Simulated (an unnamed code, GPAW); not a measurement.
# Accuracy in the optics of MgH2O2

Aim: to see which settings the spectrum of MgH2O2 depends on. The cell is first relaxed with the unnamed code.

Calculated with GPAW 26.7.0; DFT, LDA, plane-wave PAW (GPAW data sets), scalar-relativistic, RPA, optical limit.

## Step 1: Set-up

The cell holds 5 atoms: 1 Mg, 2 O and 2 H. Cell: a = 3.148 Å, b = 3.148 Å, c = 31.754 Å, α = 90.0°, β = 90.0°, γ = 60.0°. It derives from MgH2O2. One layer cut from layered MgH2O2. Vacuum lies along c. The height across the vacuum is the one that the program set for its solve, not the one typed.

## Step 2: Relaxation

Spectra hang on bond lengths, so the cell is first brought to its minimum.

This step: DFT, LDA, plane-wave PAW, default files, scalar-relativistic, relaxation (unnamed code).

Contents of input.yaml:

```yaml
crystal:
  lattice:
    - [3.1479999995, 3.0e-10, 0.0]
    - [1.574, 2.7262479706, 0.0]
    - [0.0, 0.0, 19.9770838]
  atoms:
    - { symbol: Mg, position: [0.3333333333, 0.3333333333, 0.5] }
    - { symbol: O, position: [3.33333e-05, 3.33333e-05, 0.55231831] }
    - { symbol: O, position: [0.6666333333, 0.6666333333, 0.44768169] }
    - { symbol: H, position: [0.9717333333, 0.9717333333, 0.59954115] }
    - { symbol: H, position: [0.6949333333, 0.6949333333, 0.40045885] }
  periodic: [true, true, false]
kpoints:
  mp_grid: { grid: [8, 8, 1] }
scf:
  occupations: { method: fermi_dirac, width: 0.05 }
hamiltonian:
  xc: lda
output:
  forces: true
  stress: true
relax:
  f_tol: 0.02
  max_steps: 50
  cell: {}
```

Command:

```console
> dft run input.yaml --threads 1 --pin off --max-ram 4096MiB --backend cpu --events-out ev --progress --plain --runs-dir out
```

Numbers of over 12 decimals in the logs are rounded to 6 here.

The log of the run:

```text
[...]
cell:  # Å, volume = 263.5965 Å³
    - [3.096081, 0.000101028, 0]
    - [1.548128, 2.681234, 0]
    - [0, 0, 31.754168]
  atoms:
    - { symbol: Mg, position: [0.3333333333, 0.333333, 0.314558] }
    - { symbol: O, position: [7.691121891635265e-6, 7.691121891633881e-6, 0.346652] }
    - { symbol: O, position: [0.666659, 0.666659, 0.282465] }
    - { symbol: H, position: [0.999961, 0.999961, 0.377037] }
    - { symbol: H, position: [0.666705, 0.666705, 0.252080] }
[key lines of the parts left out:]
SCF converged after 5 iterations
Free energy (F): -3046.988103 eV
Fermi energy:    -2.905136 eV
P = ½ c Tr σ = -0.0213 N/m
```

The job ended after 20 s (1 thread of AMD EPYC 9R14 (Zen 4), shared host; peak memory 0.5 GiB).

With the open boundary the program solves in a cell lengthened to 31.8 Å along the normal; volumes below are of that cell.

Relaxation path:

| step | energy less that of the first step (eV) | largest force component (eV/Å) | volume (Å³) |
| --- | --- | --- | --- |
| 1 | 0.0000 | 0.9189 | 272.52 |
| 2 | -0.0327 | 0.2925 | 270.00 |
| 3 | -0.0526 | 0.2073 | 264.43 |
| 4 | -0.0572 | 0.0815 | 263.82 |
| 5 | -0.0576 | 0.0099 | 264.13 |
| 6 | -0.0575 | 0.0018 | 264.28 |
| 7* | -0.0509 | 0.0014 | 264.28 |
| 8 | -0.0517 | 0.0004 | 263.60 |
| 9* | -0.0510 | 0.0003 | 263.60 |

Relaxation steps marked * repeat the geometry before them on a plane-wave basis chosen anew for their cell, so energy and pressure can jump there.

The run keeps the 4 symmetry operations that it works with, so distortions that break them were not tested.

| cell as run | before | after | change |
| --- | --- | --- | --- |
| a (Å) | 3.148 | 3.096 | -1.6 % |
| b (Å) | 3.148 | 3.096 | -1.6 % |

The atoms that moved most (Å, along periodic axes as changes of fractional coordinates times the final cell, across vacuum about the mean position):

| atom | dx | dy | dz | length |
| --- | --- | --- | --- | --- |
| H5 | -0.131 | -0.076 | 0.005 | 0.151 |
| H4 | 0.131 | 0.076 | -0.005 | 0.151 |
| O3 | 0.000 | 0.000 | 0.026 | 0.026 |
| O2 | 0.000 | 0.000 | -0.026 | 0.026 |

The relaxed structure:

```xyz
5
Lattice="3.0961 0.0001 0.0000 1.5481 2.6812 0.0000 0.0000 0.0000 31.7542" Properties=species:S:1:pos:R:3
Mg    1.5481    0.8938    9.9885
O     0.0000    0.0000   11.0076
O     3.0961    1.7875    8.9695
H     4.6440    2.6812   11.9725
H     3.0963    1.7877    8.0046
```

The relaxation ends with a largest force component of 3.2e-4 eV/Å.

## Step 3: Ground state

The self-consistent density comes first; it also tells whether there is a gap, which decides the occupations and the need for a Drude term.

This step: DFT, LDA, plane-wave PAW (GPAW data sets), scalar-relativistic, ground state (GPAW 26.7.0).

The cell differs from the one that the last finished run ended in (c 31.754 → 19.977 Å).

Contents of gs.py:

```python
from ase import Atoms
from ase.dft.bandgap import bandgap
from gpaw import GPAW, PW, FermiDirac

atoms = Atoms(['Mg', 'O', 'O', 'H', 'H'],
              cell=[[3.096022436482, 0.000000000008, 0.000000000000],
                    [1.548011218234, 2.681234080684, 0.000000000000],
                    [0.000000000000, 0.000000000000, 19.977083800000]],
              scaled_positions=[[0.333333333333, 0.333333333333, 0.500000000000],
                                [0.000000000000, 0.000000000000, 0.551013019800],
                                [0.666666666667, 0.666666666667, 0.448986980200],
                                [1.000000000000, 1.000000000000, 0.599312067900],
                                [0.666666666667, 0.666666666667, 0.400687932100]],
              pbc=[True, True, False])
atoms.calc = GPAW(mode=PW(400), xc='LDA', kpts={'size': (8, 8, 1), 'gamma': True},
                  occupations=FermiDirac(0.05), maxiter=150, txt='gs.txt')
print('energy (eV)', atoms.get_potential_energy())
print('Fermi level (eV)', atoms.calc.get_fermi_level())
print('valence electrons', atoms.calc.get_number_of_electrons())
print('gap (eV)', bandgap(atoms.calc, output=None)[0])
print('direct gap (eV)', bandgap(atoms.calc, direct=True, output=None)[0])
atoms.calc.write('gs.gpw')
```

Command:

```console
> OMP_NUM_THREADS=1 python gs.py
```

The log of the run:

```text
__  _  _
 | _ |_)|_||  |
 |__||  | ||/\| - 26.7.0

Versions:
  Python: 3.12.14
  ASE:    3.29.0
  Numpy:  2.5.5
  Scipy:  1.18.1
  Libxc:  7.0.0

Input parameters:
  mode=PW(ecut=400.0),
  kpts=MonkhorstPack(size=(8, 8, 1), gamma=True),
  maxiter=150,
  occupations=Occupations(name='fermi-dirac', width=0.05, fixmagmom=False),
  xc=XC(name='LDA')

Diagonalizing LCAO Hamiltonian
Converting LCAO to pw mode

[...]
|          5 |       -20.621 |     2.000 |
[...]
|         16 |         2.782 |     0.000 |
|         17 |         4.190 |     0.000 |

Gap: 3.145 eV
Transition (v -> c):
  (s=0, k=0, n=11, [0.00, 0.00, 0.00]) -> (s=0, k=0, n=12, [0.00, 0.00, 0.00])
No difference between direct/indirect transitions
vacuum-level: 1.390  # V

--- standard output ---
energy (eV) -25.465023
Fermi level (eV) -1.539345
valence electrons 24.0
gap (eV) 3.145076
direct gap (eV) 3.145076
[key lines of the parts left out:]
Converged in 13 steps
Free energy:     -25.465023
dipole moment: (-14.833314, -6.808583, 0.000005)  # |e|*Ang
```

Read-outs, printed or worked out from the files:

```
energy                 : -25.47 eV
Fermi energy           : -1.539 eV
gap on the k-mesh      : 3.145 eV
direct gap on the mesh : 3.145 eV
electrons              : 24
```

There is a gap, 3.15 eV on this mesh (points off the mesh can give less), so no carriers' term is needed.

## Step 4: Bands for the response

The response needs many more empty bands than the density does.

This step: DFT, LDA, plane-wave PAW (GPAW data sets), scalar-relativistic, bands at fixed density (GPAW 26.7.0).

Contents of nscf.py:

```python
from ase.dft.bandgap import bandgap
from gpaw import GPAW, FermiDirac

calc = GPAW('gs.gpw').fixed_density(kpts={'size': (15, 15, 1), 'gamma': True}, nbands=58, convergence={'bands': 52},
                                    occupations=FermiDirac(0.001), txt='nscf.txt')
print('gap (eV)', bandgap(calc, output=None)[0])
print('direct gap (eV)', bandgap(calc, direct=True, output=None)[0])
print('top band over the Fermi level (eV)', min(calc.get_eigenvalues(kpt=k)[51] for k in range(len(calc.get_ibz_k_points()))) - calc.get_fermi_level())
calc.write('full.gpw', mode='all')
```

Command:

```console
> OMP_NUM_THREADS=1 python nscf.py
```

The log of the run:

```text
Diagonalizing LCAO Hamiltonian
Converting LCAO to pw mode
convergence criteria:
- Maximum integral of absolute [eigenst]ate change: 4e-08 eV^2 / valence electron
maximum number of iterations: 150

SCF iterations
|iter     |      energy | eigst |  dens |
|iter:   1||             | +3.50 |       |
|iter:   2||             | +2.20 |       |
|iter:   3||             | +1.17 |       |
[...]
|iter:  14||             | -6.83 |       |
|iter:  15||             | -7.20 |       |
|iter:  16||             | -7.76c|       |
SCF steps: 16
  __  _  _
 | _ |_)|_||  |
 |__||  | ||/\| - 26.7.0

Versions:
  Python: 3.12.14
  ASE:    3.29.0
  Numpy:  2.5.5
  Scipy:  1.18.1
  Libxc:  7.0.0

Input parameters:
  mode=PW(ecut=400.0),
  convergence={'bands': 52},
  gpts=array([15, 15, 96]),
  kpts=MonkhorstPack(size=(15, 15, 1), gamma=True),
  maxiter=150,
  nbands=58,
  occupations=Occupations(name='fermi-dirac', width=0.001, fixmagmom=False),
  parallel={},
  xc=XC(name='LDA')

--- standard output ---
gap (eV) 3.145076
direct gap (eV) 3.145076
top band over the Fermi level (eV) 21.996143
```

## Step 5: Dielectric function, RPA

Transitions between filled and empty bands, summed over the zone, give the optical response, so mesh, band count and broadening shape it.

The induced potential is part of this response.

This step: DFT, LDA, plane-wave PAW (GPAW data sets), scalar-relativistic, RPA, optical limit (GPAW 26.7.0).

Contents of df.py:

```python
from gpaw.response.df import DielectricFunction

df = DielectricFunction('full.gpw', frequencies={'type': 'nonlinear', 'domega0': 0.03, 'omega2': 8},
                        ecut=80,
                        eta=0.15,
                        nbands=52,
                        truncation='2D',
                        txt='df.txt')
for direction in ['x', 'y', 'z']:
    df.get_polarizability(xc='RPA', direction=direction, filename=f'df_{direction}.csv')
```

Command:

```console
> OMP_NUM_THREADS=1 python df.py
```

The log of the run:

```text
Using integrator: PointIntegrator
NonLinearFrequencyDescriptor(from 0.000 to 97.120 eV, 538 points)
Nonperiodic BCs:  [False False  True]
Using integrator: PointIntegrator
NonLinearFrequencyDescriptor(from 0.000 to 97.120 eV, 538 points)
Nonperiodic BCs:  [False False  True]

Calculating chi0 body with:
    Ground state adapter containing:
    Number of spins: 1
    Number of kpoints: 225
    Number of irreducible kpoints: 27
    Number of completely occupied states: 12
    Number of partially occupied states: 12

    Linear response parametrization:
    q_c: [0.0, 0.0, 0.0]
[...]
Calculating chi0 optical extensions with:
    Ground state adapter containing:
    Number of spins: 1
    Number of kpoints: 225
    Number of irreducible kpoints: 27
    Number of completely occupied states: 12
    Number of partially occupied states: 12

    Linear response parametrization:
    Number of frequency points: 538
    Planewave cutoff: 80.0
    Number of bands: 52
    Number of planewaves: 257
    Broadening (eta): 0.15
Integrating chi0 head and wings.

Symmetries of q_c:
    Direct symmetries (Uq -> q): 6
    Indirect symmetries (TUq -> q): 6
In total 12 allowed symmetries.

27 groups of equivalent kpoints. 88.0% reduction.

Integral kind: spectral function wings
```

Numbers from this step:

```
static polarisability along x : 0.6048 Å
```

The absorbance of the free sheet, E ∥ x or y has structure finer than the step of the table below, so its rows give means over 1 eV, whole bins alone (the curve runs from 0 to 21.9 eV). Peaks (eV: height): 12.8: 9.59, 19.0: 6.84.

Sum at mesh points, not converged in k; values under the direct gap are tails of Lorentzian lines. The absorbance of the free sheet, E ∥ x or y by photon energy; means over each step:

| photon energy (eV) | absorbance of the free sheet, E ∥ x or y (%) |
| --- | --- |
| 1 | 0.00273 |
| 2 | 0.0171 |
| 3 | 0.322 |
| 4 | 0.708 |
| 5 | 0.712 |
| 6 | 0.957 |
| 7 | 1.08 |
| 8 | 1.74 |
| 9 | 2.18 |
| 10 | 3.32 |
| 11 | 4.38 |
| 12 | 6.67 |
| 13 | 8.43 |
| 14 | 6.22 |
| 15 | 6.01 |
| 16 | 5.30 |
| 17 | 4.64 |
| 18 | 5.28 |
| 19 | 6.34 |
| 20 | 5.45 |
| 21 | 4.77 |

## Step 6: Broadening, 0.02 eV

The broadening is typed; it stands in for lifetimes and for the finite mesh, and it sets peak heights.

Contents of df.py:

```python
from gpaw.response.df import DielectricFunction

df = DielectricFunction('full.gpw', frequencies={'type': 'nonlinear', 'domega0': 0.03, 'omega2': 8},
                        ecut=80,
                        eta=0.02,
                        nbands=52,
                        truncation='2D',
                        txt='df.txt')
for direction in ['x']:
    df.get_polarizability(xc='RPA', direction=direction, filename=f'df_{direction}.csv')
```

Command:

```console
> OMP_NUM_THREADS=1 python df.py
```

The log of the run:

```text
Using integrator: PointIntegrator
NonLinearFrequencyDescriptor(from 0.000 to 97.120 eV, 538 points)
Nonperiodic BCs:  [False False  True]
Using integrator: PointIntegrator
NonLinearFrequencyDescriptor(from 0.000 to 97.120 eV, 538 points)
Nonperiodic BCs:  [False False  True]

Calculating chi0 body with:
    Ground state adapter containing:
    Number of spins: 1
    Number of kpoints: 225
    Number of irreducible kpoints: 27
    Number of completely occupied states: 12
    Number of partially occupied states: 12

    Linear response parametrization:
    q_c: [0.0, 0.0, 0.0]
[...]
Calculating chi0 optical extensions with:
    Ground state adapter containing:
    Number of spins: 1
    Number of kpoints: 225
    Number of irreducible kpoints: 27
    Number of completely occupied states: 12
    Number of partially occupied states: 12

    Linear response parametrization:
    Number of frequency points: 538
    Planewave cutoff: 80.0
    Number of bands: 52
    Number of planewaves: 257
    Broadening (eta): 0.02
Integrating chi0 head and wings.

Symmetries of q_c:
    Direct symmetries (Uq -> q): 6
    Indirect symmetries (TUq -> q): 6
In total 12 allowed symmetries.

27 groups of equivalent kpoints. 88.0% reduction.

Integral kind: spectral function wings
```

Numbers from this step:

* static polarisability along x: 0.6050 Å

The absorbance of the free sheet has structure finer than the step of the table below, so its rows give means over 0.5 eV, whole bins alone (the curve runs from 0 to 21.9 eV). Peaks (eV: height): base run 12.83: 9.59, 18.97: 6.84; broadening, 0.02 eV 12.02: 9.20, 12.26: 12.1, 12.83: 13.7, 13.25: 9.55, 13.60: 8.66, 16.54: 7.73, 19.09: 7.94.

The runs together. The absorbance of the free sheet by photon energy; means over each step:

| photon energy (eV) | base run (%) | broadening, 0.02 eV (%) |
| --- | --- | --- |
| 0.5 | 6.0e-4 | 8.1e-5 |
| 1.0 | 0.00247 | 3.3e-4 |
| 1.5 | 0.00647 | 8.7e-4 |
| 2.0 | 0.0153 | 0.00205 |
| 2.5 | 0.0420 | 0.00579 |
| 3.0 | 0.262 | 0.187 |
| 3.5 | 0.737 | 0.993 |
| 4.0 | 0.686 | 0.650 |
| 4.5 | 0.719 | 0.692 |
| 5.0 | 0.699 | 0.683 |
| 5.5 | 0.736 | 0.707 |
| 6.0 | 0.902 | 0.831 |
| 6.5 | 1.14 | 1.25 |
| 7.0 | 1.02 | 0.906 |
| 7.5 | 1.23 | 1.23 |
| 8.0 | 1.72 | 1.71 |
| 8.5 | 2.18 | 2.29 |
| 9.0 | 2.25 | 2.28 |
| 9.5 | 2.44 | 2.17 |
| 10.0 | 3.29 | 3.25 |
| 10.5 | 4.24 | 4.78 |
| 11.0 | 4.11 | 3.68 |
| 11.5 | 4.79 | 4.80 |
| 12.0 | 6.54 | 6.31 |
| 12.5 | 8.80 | 9.40 |
| 13.0 | 8.70 | 9.47 |
| 13.5 | 7.23 | 7.40 |
| 14.0 | 5.93 | 5.49 |
| 14.5 | 6.25 | 6.42 |
| 15.0 | 6.15 | 6.39 |
| 15.5 | 5.12 | 4.84 |
| 16.0 | 5.28 | 5.25 |
| 16.5 | 5.58 | 5.93 |
| 17.0 | 4.49 | 4.24 |
| 17.5 | 4.39 | 4.03 |
| 18.0 | 5.26 | 5.23 |
| 18.5 | 6.11 | 6.30 |
| 19.0 | 6.61 | 7.12 |
| 19.5 | 5.61 | 5.34 |
| 20.0 | 5.70 | 6.01 |
| 20.5 | 4.83 | 4.61 |
| 21.0 | 4.61 | 4.36 |
| 21.5 | 5.01 | 5.22 |

The static polarisability stays at 0.605 Å.

## Step 7: Local-field cutoff, 130 eV

The size of the dielectric matrix is changed.

Contents of df.py:

```python
from gpaw.response.df import DielectricFunction

df = DielectricFunction('full.gpw', frequencies={'type': 'nonlinear', 'domega0': 0.03, 'omega2': 8},
                        ecut=130,
                        eta=0.15,
                        nbands=52,
                        truncation='2D',
                        txt='df.txt')
for direction in ['z']:
    df.get_polarizability(xc='RPA', direction=direction, filename=f'df_{direction}.csv')
```

Command:

```console
> OMP_NUM_THREADS=1 python df.py
```

The log of the run:

```text
Using integrator: PointIntegrator
NonLinearFrequencyDescriptor(from 0.000 to 97.120 eV, 538 points)
Nonperiodic BCs:  [False False  True]
Using integrator: PointIntegrator
NonLinearFrequencyDescriptor(from 0.000 to 97.120 eV, 538 points)
Nonperiodic BCs:  [False False  True]

Calculating chi0 body with:
    Ground state adapter containing:
    Number of spins: 1
    Number of kpoints: 225
    Number of irreducible kpoints: 27
    Number of completely occupied states: 12
    Number of partially occupied states: 12

    Linear response parametrization:
    q_c: [0.0, 0.0, 0.0]
[...]
Calculating chi0 optical extensions with:
    Ground state adapter containing:
    Number of spins: 1
    Number of kpoints: 225
    Number of irreducible kpoints: 27
    Number of completely occupied states: 12
    Number of partially occupied states: 12

    Linear response parametrization:
    Number of frequency points: 538
    Planewave cutoff: 130.0
    Number of bands: 52
    Number of planewaves: 547
    Broadening (eta): 0.15
Integrating chi0 head and wings.

Symmetries of q_c:
    Direct symmetries (Uq -> q): 6
    Indirect symmetries (TUq -> q): 6
In total 12 allowed symmetries.

27 groups of equivalent kpoints. 88.0% reduction.

Integral kind: spectral function wings
```

The runs together. Table of Im polarisability per area by photon energy; read off at these points:

| photon energy (eV) | base run (Å) | local-field cutoff, 130 eV (Å) |
| --- | --- | --- |
| 0.00 | 0 | 0 |
| 0.50 | 1.6e-4 | 1.6e-4 |
| 1.00 | 3.4e-4 | 3.4e-4 |
| 1.50 | 5.3e-4 | 5.3e-4 |
| 2.00 | 7.5e-4 | 7.6e-4 |
| 2.50 | 0.00105 | 0.00106 |
| 3.00 | 0.00153 | 0.00154 |
| 3.50 | 0.00287 | 0.00290 |
| 4.00 | 0.00825 | 0.00836 |
| 4.50 | 0.0192 | 0.0195 |
| 5.00 | 0.0184 | 0.0187 |
| 5.50 | 0.0256 | 0.0261 |
| 6.00 | 0.0341 | 0.0348 |
| 6.50 | 0.0247 | 0.0252 |
| 7.00 | 0.0395 | 0.0402 |
| 7.50 | 0.0516 | 0.0517 |
| 8.00 | 0.0871 | 0.0871 |
| 8.50 | 0.0891 | 0.0889 |
| 9.00 | 0.108 | 0.108 |
| 9.50 | 0.0822 | 0.0817 |
| 10.00 | 0.0895 | 0.0891 |
| 10.50 | 0.104 | 0.102 |
| 11.00 | 0.105 | 0.104 |
| 11.50 | 0.117 | 0.115 |
| 12.00 | 0.114 | 0.113 |
| 12.50 | 0.136 | 0.132 |
| 13.00 | 0.160 | 0.157 |
| 13.50 | 0.158 | 0.155 |
| 14.00 | 0.188 | 0.186 |
| 14.50 | 0.180 | 0.177 |
| 14.68 | 0.194 | 0.191 |
| 15.00 | 0.170 | 0.169 |
| 15.50 | 0.169 | 0.169 |
| 16.00 | 0.177 | 0.177 |
| 16.50 | 0.134 | 0.134 |
| 17.00 | 0.128 | 0.128 |
| 17.50 | 0.185 | 0.184 |
| 18.00 | 0.134 | 0.134 |
| 18.50 | 0.149 | 0.149 |
| 19.00 | 0.177 | 0.176 |
| 19.50 | 0.204 | 0.204 |
| 20.00 | 0.226 | 0.226 |
| 20.50 | 0.276 | 0.277 |
| 21.00 | 0.331 | 0.329 |
| 21.50 | 0.379 | 0.369 |

The most distinct maxima of the Im polarisability per area (base run) lie at 14.68 and 17.50 eV, the highest at 14.7 eV. 

(Continued in part 2 of 2.)

[Machine, clock and banner lines and Python warnings are left out of the logs.]

[Logs are printed without paths, hosts, clocks, repeated set-up lines and the standing remarks that a program may print on its own settings, such as how far it seeks lower states.]

[Hosts, paths, dates, database ids (printed as entryN), source tags and the programs' standing remarks are cut or masked in the printed files.]
